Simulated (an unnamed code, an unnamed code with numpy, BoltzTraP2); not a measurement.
Computed results, one entry a study.

**SrO: polar coupling, polarons and model mobilities**

It takes space group P6_3/mmc (No. 194, hexagonal). Conventional cell: a = 3.478 Å, b = 3.478 Å, c = 6.086 Å, α = 90.00°, β = 90.00°, γ = 120.00°. Nearest to Sr lie 6 O at 2.52 Å. Nearest to O lie 6 Sr at 2.52 Å. Farther neighbours and most contacts between anions are not listed.

```yaml
method: DFT LDA, scalar-relativistic, plane waves, PAW
program: the unnamed code and the unnamed code with numpy post-processing
settings_of_one_run: cutoff 420 eV, 9×9×4 k-mesh, fixed occupations
cost: 3 runs, 80 s in all on 2 threads of Arm Neoverse V2, shared host (the runs of this entry)
notes: The continuum model cannot tell whether a carrier traps itself on a few atoms, as holes do in many halides and oxides. Two models stand side by side: the polaron model dresses the carrier and counts polar modes alone, while the relaxation-time model keeps the bare mass and adds acoustic and impurity scattering, so their mobilities need not agree. Hellwarth’s formula also reads low where kT is well under the phonon energy, by about 3kT/2ħω. These are closed-form models on parabolic, isotropic bands, good for trends. They leave out intervalley, optical deformation and piezoelectric scattering, so where polar coupling is weak the mobilities can be several times too high, for holes up to ten times. Semilocal functionals usually give gaps that are too small, and light masses that are too light along with them. Spin–orbit coupling is left out, which can shift and split bands of the heavier elements.
electron_polaron: α = 2.33, binding 143 meV, Hellwarth mobility (polar modes) 16.9 cm²/Vs at 300 K
hole_polaron: α = 2.81, binding 174 meV, Hellwarth mobility (polar modes) 11.2 cm²/Vs at 300 K
electron_mobility_model_300_k_1e17_cm_minus3: 51.4 cm²/Vs
hole_mobility_model_300_k_1e17_cm_minus3: 38.4 cm²/Vs
electron_hydrogenic_level: 47.1 meV, effective-mass donor or acceptor, conductivity mass and static constant
electron_bohr_radius: 11 Å
hole_hydrogenic_level: 52 meV, effective-mass donor or acceptor, conductivity mass and static constant
hole_bohr_radius: 9.96 Å
froehlich_estimate_of_the_gap_shift: -304 meV, zero-point, weak-coupling estimate
wannier_exciton_binding: 297, 24.7 meV, with eps_inf and with eps_static
```

The relaxation-time mobilities include in-scattering, computed again from the inputs after a first pass without it. Both carriers couple with intermediate strength, and form large polarons of raised mass.

[Launcher and loader lines and one remark on files are left out of these logs.]

[Logs are printed without paths, hosts, clocks, repeated set-up lines and the standing remarks that a program may print on its own settings, such as how far it seeks lower states.]

[Hosts, paths, dates, database ids (printed as entryN), source tags and the programs' standing remarks are cut or masked in the printed files.]
